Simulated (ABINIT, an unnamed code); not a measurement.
# KF (Carobbiite): heat capacity C_V against temperature, fitted and tested on a withheld row

System: KF (Carobbiite), 1 K and 1 F in the cell, space group Fm-3m. Cell as run: a = 3.647, b = 3.647, c = 3.647 Å, angles 60.0, 60.0, 60.0°, 2 atoms. From the study “KF (Carobbiite): from the cell to the phonon bands”.

Method: DFT LDA, scalar-relativistic, plane waves, PseudoDojo norm-conserving pseudopotentials (ABINIT 10.8.3). Settings shared by all rows: cutoff 34 Ha, 8×8×8 k-mesh, nonlocal form spherical harmonics, fixed occupations, 4×4×4 q-mesh, DOS mesh 15×15×15. The base run prints -1.8 GPa, mostly the error of a finite basis; the relaxation, with a smoothed and higher cutoff, had brought the cell to rest. An error of this size shows a cutoff that is short for these files. These are harmonic frequencies at zero temperature: anharmonic shifts and linewidths and thermal expansion are left out. A run on a mesh of wavevectors was begun and cut off at its time limit; it is not shown, and nothing is said of wavevectors that it left out.

Harmonic thermodynamic functions per atom, summed over the density of states scaled to three modes an atom; melting is ignored.

The table, with one value held back:

| temperature (K) | heat capacity C_V (J/mol-atom/K) |
| --- | --- |
| 0 | 0.00 |
| 50 | 5.66 |
| 100 | 14.92 |
| 200 | 21.58 |
| 300 | ? |
| 400 | 24.02 |
| 500 | 24.35 |
| 600 | 24.53 |
| 700 | 24.64 |
| 800 | 24.71 |
| 900 | 24.76 |
| 1000 | 24.79 |

Choose a law, fit it, and give the withheld heat capacity C_V (temperature = 300 K).

**Law.** At high temperature the harmonic heat capacity approaches 3R as C_V = 3R (1 − Θ²/20T² + b/T⁴), a parabola in 1/T², with Θ the second-moment Debye temperature. Only rows above 0.85 × 3R are used. In symbols, C_V = c0 + c1 w + c2 w², w = 10⁴/T², with heat capacity C_V in J/mol-atom/K.

**Fit.** Least squares on 8 rows gives c0 = 24.9457, c1 = -15.2131 and c2 = 7.0004.

| temperature (K) | w | computed | fit | computed − fit |
| --- | --- | --- | --- | --- |
| 200 | 0.25 | 21.58 | 21.580 | 0.000 |
| 400 | 0.0625 | 24.02 | 24.022 | -0.002 |
| 500 | 0.04 | 24.35 | 24.348 | 0.002 |
| 600 | 0.027778 | 24.53 | 24.529 | 0.001 |
| 700 | 0.020408 | 24.64 | 24.638 | 0.002 |
| 800 | 0.015625 | 24.71 | 24.710 | 0.000 |
| 900 | 0.012346 | 24.76 | 24.759 | 0.001 |
| 1000 | 0.01 | 24.79 | 24.794 | -0.004 |

The intercept, 24.95, stands against 3R = 24.94 J/(mol K). From the linear term, Θ = √(−20 × 10⁴ c1 / c0) = 349 K.

**Prediction.** At temperature = 300 K, w = 0.11111, so the law predicts 23.342 J/mol-atom/K. The computed value is 23.35 J/mol-atom/K, 0.008 above the prediction (under 0.1 % of it). The row lies between fitted rows, so this is an interpolation. The miss is 4.1 times the rms residual of the fit, 0.002.

Wall times in the study that this comes from, which may hold more runs than are used here (ABINIT, LDA, KF, 2 atoms, k-mesh 8×8×8, cutoff 34 Ha), on shared hosts:

| run | q-mesh | hardware | wall time |
| --- | --- | --- | --- |
| single point | – | 4 MPI ranks of Intel Xeon Platinum 8488C (Sapphire Rapids) | 8.1 s |
| phonons by linear response | 4×4×4 | 4 MPI ranks of Intel Xeon Platinum 8488C (Sapphire Rapids) | 38 min |
| phonon density of states | 4×4×4 | 1 thread of Intel Xeon Platinum 8488C (Sapphire Rapids) | 2 s |

Each time is that of one step. Some steps read the files of earlier runs, which need not all be listed here.

[Hosts, paths, dates, database ids (printed as entryN), source tags and the programs' standing remarks are cut or masked in the printed files.]
